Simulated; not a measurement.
# Lattice dynamics of MgO (P6_3mc), part 3 of 3

Aim: the vibrations of MgO (P6_3mc), their spectra, and whether the structure is stable.

DFT PBEsol, scalar-relativistic, plane waves, PAW; PAW set soft_1.

So far. Step 3 (Tight relaxation): The largest force component left is 0.050 meV/Å and the pressure is 0.000 GPa, within the tolerances set. The cell now holds 11.86 Å³/atom. Step 4 (Linear response at the zone centre): Before it was imposed, the acoustic sum rule was missed by 7.9e-5 eV/Å² and the charge sum rule by 0.0017 e. Small misses are needed for a sound result but don't prove that mesh and cutoff are converged. The relaxed cell has a = 3.303, c = 5.020 Å (conventional setting).

**5. The dispersion**

Stability and thermal properties need the whole zone. Linear response on a 3×3×2 q mesh gives force constants as far as a supercell of that size would, and the tensors from the zone-centre run are typed in so that the long-range dipole term is interpolated apart.

input.yaml

```yaml
crystal:
  lattice:
    - [3.3032685518, 0.0, 0.0]
    - [-1.6516342759, 2.8607144814, 0.0]
    - [0.0, 0.0, 5.0201174918]
  atoms:
    - { symbol: Mg, position: [0.3333333333, 0.6666666667, 0.0037098045] }
    - { symbol: Mg, position: [0.6666666667, 0.3333333333, 0.5037098045] }
    - { symbol: O, position: [0.3333333333, 0.6666666667, 0.4008901955] }
    - { symbol: O, position: [0.6666666667, 0.3333333333, 0.9008901955] }
kpoints:
  mp_grid: { grid: [9, 9, 6] }
hamiltonian:
  xc: pbesol
  pseudopotentials: { kind: paw, paw: { folder: soft_1 }, xc_functional: pbe }
scf:
  occupations: { method: fixed }
output:
  eigenvalues: true
phonons:
  method: dfpt
  qmesh: [3, 3, 2]
  temperatures: { t_max: 1000, t_step: 50 }
  qpath:
    path:
      - [[0.0, 0.0, 0.0], [0.5, 0.0, 0.0], [0.33333333, 0.33333333, 0.0], [0.0, 0.0, 0.0], [0.0, 0.0, 0.5], [0.5, 0.0, 0.5], [0.33333333, 0.33333333, 0.5], [0.0, 0.0, 0.5]]
      - [[0.5, 0.0, 0.5], [0.5, 0.0, 0.0]]
      - [[0.33333333, 0.33333333, 0.5], [0.33333333, 0.33333333, 0.0]]
    npoints: 10
  non_analytic_term:
    high_frequency_dielectric_tensor: [[3.0254, 0.0, 0.0], [0.0, 3.0254, 0.0], [0.0, 0.0, 3.136]]
    born_effective_charges:
      - { species: Mg, tensor: [[1.7972, 0.0, 0.0], [0.0, 1.7972, 0.0], [0.0, 0.0, 1.9046]] }
      - { species: Mg, tensor: [[1.7972, 0.0, 0.0], [0.0, 1.7972, 0.0], [0.0, 0.0, 1.9046]] }
      - { species: O, tensor: [[-1.7972, 0.0, 0.0], [0.0, -1.7972, 0.0], [0.0, 0.0, -1.9046]] }
      - { species: O, tensor: [[-1.7972, 0.0, 0.0], [0.0, -1.7972, 0.0], [0.0, 0.0, -1.9046]] }
    source: "zone-centre run at this cell"
```

On the command line:

```sh
$ dft run input.yaml --threads 4 --pin off --max-ram 10240MiB --backend cpu --events-out ev --progress --plain --runs-dir out
```

Numbers of over 12 decimals in the logs are rounded to 6 here.

Log:

```text
Warning: phonons: the dynamical matrix that this run interpolates holds no multipole term above the dipole-dipole one, and a site of this crystal is no centre of inversion, so its interpolated transverse optical and acoustic branches and sound speeds can stay off near Gamma, and the density of states and the thermodynamics with them. What a run solves at a wave vector of phonons.qpoints, Gamma apart, where the deck admits one, is free of this, and under fd what a larger phonons.supercell samples
[...]
Crystal: 4 atoms, lattice volume = 47.439 Å³
Basis set: ecut = 420 eV, 929 PW (Γ), exchange–correlation on 48×48×72 points (8 copies of the dense FFT grid, shifted against one another)
Bands: 20, of which v1, the nominal top of the filled ones, is band 16 counted from 1 (15 counted from 0)
Symmetry: 12 space group operations
k-points: 48 of 486 (time reversal used)
[...]
SCF iter   1: F=—  HF=-4951.596446 eV  |F-HF|=—  |Δ(HF+E_count)|=         —  Δρ=6.73e-2  dr2=1.65e0  ethr=3.10e-3  ⟨swp⟩=4.6  Hψ=4351  notcnv=0  defer=96
[...]
SCF iter  10: F=-4951.282411 eV  HF=-4951.282411 eV  |F-HF|=9.09e-13  |Δ(HF+E_count)|=  7.09e-11  Δρ=8.32e-8  dr2=2.98e-12  ethr=1.00e-12  ⟨swp⟩=7.3  Hψ=5282  notcnv=0
SCF 1 converged in 10 iterations: F = -4951.282411 eV  dr2 = 2.98e-12
[...]
DFPT response loops at q = (0, 0, 0) (fractional): preconditioner auto → Resta (q_TF=auto, 2.555 Å⁻¹)  ε∞=4.2 (no band partly filled); β = 1.00, the filter's whole step (`scf.mixing.beta` (0.50) is not read by the response loops at its default; to damp them type it under 1.00, their step now; it binds the ground state too); Broyden in place of MSR1
[...]
SCF converged after 10 iterations
Free energy (F): -4951.282411 eV
[...]
Internal energy: -4951.282411 eV  (E = F + TS)
E sigma→0 (E₀):  -4951.282411 eV
Fermi energy:    4.806008 eV
[...]
--- Band table (eV; the first three rows and the last of 48) ---
  k-point 0: bands = [... 12 lower, 4.0805, 4.4054, 4.4054, 4.8060, 8.1656, 13.2006, 14.9574, 18.8469]
  k-point 1: bands = [... 12 lower, 4.1014, 4.3827, 4.3827, 4.4088, 8.6103, 12.7066, 15.4750, 18.8619]
  k-point 2: bands = [... 12 lower, 4.1592, 4.1592, 4.3213, 4.3213, 9.5718, 11.7540, 16.5303, 18.9867]
  k-point 47: bands = [... 12 lower, 2.7066, 2.7066, 4.4315, 4.4315, 13.1397, 13.1397, 14.5967, 14.5967]
--- Phonons (Γ-DFPT): 4 representative perturbations + reference (Σ response iterations 14) ---
  ASR residual: 7.952e-5 → 0.000e0 eV/Å²; symmetrization residual: 2.346e-6 eV/Å²
  ASR residual per site (eV/Å²): 3.25e-5 3.25e-5 7.95e-5 7.95e-5
[...]
--- Phonons (arbitrary-q DFPT): 6 irreducible q on the 3×3×2 mesh ---
  q = [0.0000, 0.0000, 0.0000] (star 1, of the zone-centre solve; hermiticity 4.06e-7, symmetrization 2.17e-13): -0.00 0.00 0.00 190.84 190.84 429.97 431.17 516.87 516.87 517.10 519.75 519.75
  q = [0.0000, 0.0000, -0.5000] (star 1, 4 solved perturbations in 404 linear systems a pass and spin channel, the states on 140 of 486 k-point pairs; hermiticity 2.52e-7, symmetrization 5.76e-11): 137.03 137.03 137.03 137.03 251.31 251.31 518.07 518.07 518.07 518.07 617.28 617.28
  q = [0.0000, 0.3333, 0.0000] (star 6, 12 solved perturbations on 270 of 486 k-point pairs; hermiticity 5.92e-7, symmetrization 8.60e-8): 125.27 180.34 255.42 294.41 353.99 399.70 446.88 478.69 513.33 522.86 529.19 632.64
[...]
sum rule: each row above includes the acoustic sum rule's correction from the zone centre's row sums; it moved no ω² by more than (1.16 cm⁻¹)²
  mesh force constants: q→R imaginary residual 0.00e0; ASR residual 7.952e-5 → 0.000e0 eV/Å²; symmetrization residual 1.243e-14 eV/Å²
  interpolated dispersion: 94 rows × 12 modes
  density of states and harmonic sums: on the 21×21×12 q-mesh, interpolated from the force constants of a 3×3×2 supercell (with the dipole–dipole term of supplied tensors)
  largest difference from the sums on the solved wave vectors: F 3.00e-2 eV, S 4.45e-5 and C_V 1.41e-5 eV/K
  zero-point energy: 0.293010 eV/cell   skipped modes (ω ≤ 0): 3   left out of the sums: 4.72e-5 of the cell's modes: C_V's classical limit lies that fraction below 3 k_B per atom; for a crystal, a wire or a layer, F and S can be off by more, and a phonons.interpolated_qmesh denser along its periods is the remedy for the sampling
```

The job ended after 2.4 min (4 threads of Arm Neoverse V2, shared host; peak memory 0.88 GiB).

This step gave:

```yaml
sum_rule_residual_before_enforcement: 7.95e-5 eV/Å²
lowest_frequency_on_the_path: 0 cm⁻¹
highest_frequency_on_the_path_or_at_a_solved_wavevector: 706.9 cm⁻¹
lowest_mode_on_the_q_mesh_acoustic_modes_at_gamma_apart: 125.3 cm⁻¹
```

Frequencies (cm⁻¹) solved at each irreducible wavevector; negative means imaginary. Frequencies by wavevector, by row:

```csv
q in reciprocal lattice units,star,mode 1,mode 2,mode 3,mode 4,mode 10,mode 11,mode 12
0 0 0,1,0,0,0,190.8,517.1,519.8,519.8
0 0 -0.5,1,137,137,137,137,518.1,617.3,617.3
0 0.3333 0,6,125.3,180.3,255.4,294.4,522.9,529.2,632.6
0 0.3333 -0.5,6,177.1,177.1,204.7,204.7,518,592.4,592.4
0.3333 0.3333 0,2,260.4,280.9,280.9,365,515.1,530.1,547.7
0.3333 0.3333 -0.5,2,142.8,142.8,331.3,331.3,513.5,539.2,539.2
```

Interpolated from a 3×3×2 q mesh, with the LO-TO term (at Γ the limit along the path; where Γ stands inside the path, tables give the limit on arrival). The phonon branches at the labelled points (cm⁻¹):

```csv
point,branch 1,branch 2,branch 3,branch 4,branch 9,branch 10,branch 11,branch 12
Γ,0,0,0,191,517,517,520,707
halfway,103,137,229,231,516,522,531,664
M,144,234,283,328,508,524,546,558
halfway,202,247,310,332,518,521,538,551
K,260,281,281,365,515,515,530,548
halfway,144,157,244,264,521,524,529,648
Γ,0,0,0,191,517,517,520,707
halfway,75,75,128,177,519,519,564,649
A,137,137,137,137,518,518,617,617
halfway,182,182,184,184,518,518,612,612
L,172,172,224,224,517,517,541,541
halfway,154,154,278,278,522,522,538,538
H,143,143,331,331,514,514,539,539
halfway,173,173,217,217,521,521,603,603
A,137,137,137,137,518,518,617,617
jump to L,172,172,224,224,517,517,541,541
halfway,171,188,251,267,511,522,545,550
M,144,234,283,328,508,524,546,558
jump to H,143,143,331,331,514,514,539,539
halfway,205,205,284,369,515,515,533,545
K,260,281,281,365,515,515,530,548
```

Tetrahedra on a 21×21×12 mesh, mean over bins of 10 cm-1. Interpolated from a 3×3×2 q mesh. Table of phonon density of states by wavenumber; read off at these points:

wavenumber (cm⁻¹), phonon density of states (1/cm⁻¹/cell) and a bar:
```
        5      0.000 
       25      0.000 
       45      0.001 
       65      0.002 #
       85      0.004 #
       95      0.005 #
      115      0.008 ##
      135      0.013 ###
      155      0.026 #######
      175      0.022 ######
      195      0.023 ######
      215      0.022 ######
      235      0.021 ######
      255      0.019 #####
      265      0.019 #####
      285      0.018 #####
      305      0.016 ####
      325      0.014 ####
      345      0.012 ###
      365      0.011 ###
      385      0.012 ###
      405      0.016 ####
      425      0.014 ####
      445      0.019 #####
      455      0.022 ######
      475      0.041 ###########
      485      0.045 ############
      495      0.028 ########
      515      0.107 #############################
      525      0.112 ##############################
      535      0.046 ############
      555      0.018 #####
      575      0.012 ###
      595      0.010 ###
      615      0.009 ##
      625      0.008 ##
      645      0.006 ##
      665      0.004 #
      685      0.002 #
      705      0.000
```

The partial phonon density of states has structure finer than the step of the table below, so its rows give means over 20 cm⁻¹, whole bins alone (the curve runs from -10 to 736 cm⁻¹). Peaks (cm⁻¹: height): Mg 158.9: 0.0170, 482.7: 0.0137, 520.2: 0.0425; O 482.7: 0.0286, 520.2: 0.0879.

Phonopy on the run's constants, 19x19x11 mesh, Gaussian sigma 5.3 cm-1. Interpolated from a 3×3×2 q mesh. The partial phonon density of states by wavenumber; means over each step; values in 1/cm⁻¹/cell:

```csv
wavenumber (cm⁻¹),Mg,O
0,2.2e-5,1.4e-5
20,1.4e-4,9.6e-5
40,5.1e-4,3.3e-4
60,0.00126,8.1e-4
80,0.00193,0.00123
100,0.00360,0.00226
120,0.00551,0.00337
140,0.0109,0.00647
160,0.0156,0.00904
180,0.0135,0.00762
200,0.0147,0.00797
220,0.0143,0.00738
240,0.0138,0.00689
260,0.0130,0.00620
280,0.0123,0.00563
300,0.0112,0.00478
320,0.0101,0.00416
340,0.00925,0.00385
360,0.00740,0.00355
380,0.00895,0.00360
400,0.0122,0.00327
420,0.0124,0.00297
440,0.0127,0.00556
460,0.0121,0.0158
480,0.0132,0.0267
500,0.0102,0.0218
520,0.0316,0.0681
540,0.00853,0.0288
560,0.00365,0.0125
580,0.00343,0.00825
600,0.00325,0.00649
620,0.00297,0.00529
640,0.00250,0.00417
660,0.00184,0.00294
680,0.00103,0.00160
700,2.8e-4,4.3e-4
720,8.2e-6,1.5e-5
```

Symmetry leaves 6 wavevectors to solve. The lowest mode among them, the acoustic zeros apart, lies at q = (0, 0.333, 0) and is real, 125 cm⁻¹.

**6. Another isotope, element Mg, natural mass 24.305 amu**

An isotope changes the mass and not the force constants, so no new electronic calculation is needed; the shifts show which modes move this element.

The same force constants with the mass of Mg changed from 24.305 to 25.983 u (phonopy, no LO-TO term). Both lists are sorted by frequency; levels can cross, so a row need not hold one and the same mode. Modes under 3 cm⁻¹ are left out. Isotope shifts, by row, the first 40 of 45 rows:

```csv
q,rank,natural mass (cm⁻¹),changed mass (cm⁻¹)
0 0 0,4,190.8,186.8
0 0 0,5,190.8,186.8
0 0 0,6,430,415.9
0 0 0,7,431.2,425.6
0 0 0,8,516.9,510.8
0 0 0,9,516.9,510.8
0 0 0,10,517.1,513
0 0 0,11,519.8,513
0 0 0,12,519.8,517.1
0 0 -0.5,1,137,134.2
0 0 -0.5,2,137,134.2
0 0 -0.5,3,137,134.2
0 0 -0.5,4,137,134.2
0 0 -0.5,5,251.3,245.9
0 0 -0.5,6,251.3,245.9
0 0 -0.5,7,518.1,511.7
0 0 -0.5,8,518.1,511.7
0 0 -0.5,9,518.1,511.7
0 0 -0.5,10,518.1,511.7
0 0 -0.5,11,617.3,610
0 0 -0.5,12,617.3,610
0 0.3333 0,1,125.3,122.7
0 0.3333 0,2,180.3,176.3
0 0.3333 0,3,255.4,249.6
0 0.3333 0,4,294.4,288.4
0 0.3333 0,5,354,344.2
0 0.3333 0,6,399.7,387.3
0 0.3333 0,7,446.9,441.5
0 0.3333 0,8,478.7,478.5
0 0.3333 0,9,513.3,506.8
0 0.3333 0,10,522.9,517.5
0 0.3333 0,11,529.2,525.5
0 0.3333 0,12,632.6,625.5
0 0.3333 -0.5,1,177.1,173.3
0 0.3333 -0.5,2,177.1,173.3
0 0.3333 -0.5,3,204.7,200.2
0 0.3333 -0.5,4,204.7,200.2
0 0.3333 -0.5,5,382.3,373.8
0 0.3333 -0.5,6,382.3,373.8
0 0.3333 -0.5,7,488.9,483.2
```

A mode of this element alone would shift by -3.28 %. The highest zone-centre frequency without the field goes from 519.8 to 517.1 cm⁻¹ (-0.5 %). The product of the frequency ratios over all optical modes at Γ is 0.870; the product rule, (m/m′)^(3k/2) (M′/M)^(3/2) with k = 2 such atoms and M the mass of the cell, gives 0.870.

**7. Isotope substitution, element O, natural mass 15.999 amu**

The same for O, from 16.00 to 18.00 u.

A mode of this element alone would shift by -5.72 %. The highest zone-centre frequency without the field goes from 519.8 to 502.0 cm⁻¹ (-3.4 %). The product of the frequency ratios over all optical modes at Γ is 0.755; the product rule, (m/m′)^(3k/2) (M′/M)^(3/2) with k = 2 such atoms and M the mass of the cell, gives 0.755.

**8. Summary of results**

```json
{"space group after relaxation (within 0.01 Å)": "P6_3mc", "volume per atom": "11.9 Å³", "gap on the k-mesh": "3.36 eV", "highest optical mode at the zone centre (no LO-TO term)": "520 cm⁻¹", "top of the zone-centre spectrum with the field": "707 cm⁻¹", "lowest optical zone-centre mode": "191 cm⁻¹", "mean high-frequency dielectric constant": "3.06", "mean static dielectric constant": "6.17", "largest Born charge (third of the trace)": "1.83 e", "lowest mode on the q mesh (acoustic modes at Γ apart)": "125 cm⁻¹", "highest frequency on the path or at a solved wavevector": "707 cm⁻¹", "imaginary modes on the 3×3×2 q mesh": "none"}
```

What this shows: The structure is a minimum as far as tested: no mode is imaginary at the 6 irreducible wavevectors of the 3×3×2 mesh, and the softest away from the acoustic zeros lies at 125 cm⁻¹. Without the field, the optical modes at Γ span 191 to 520 cm⁻¹. With the macroscopic field of the longitudinal modes the top of the zone-centre spectrum lies at 707 cm⁻¹, against 520 cm⁻¹ without it. Lattice motion raises the mean dielectric constant from 3.062 to 6.175. The strongest infrared line is at 520 cm⁻¹. Averaged over orientations, the strongest Raman line at 532 nm and 300 K is at 431 cm⁻¹, among the modes without the field; their longitudinal partners can be Raman active too. The program warns that the interpolation holds no quadrupole term, so branches close to Γ can be off in this crystal. The PAW files were made for PBE and serve the other functionals too. These are harmonic frequencies at zero temperature: anharmonic shifts, linewidths and thermal expansion are left out.

[Logs are printed without paths, hosts, clocks, repeated set-up lines and the standing remarks that a program may print on its own settings, such as how far it seeks lower states.]

[Hosts, paths, dates, database ids (printed as entryN), source tags and the programs' standing remarks are cut or masked in the printed files.]
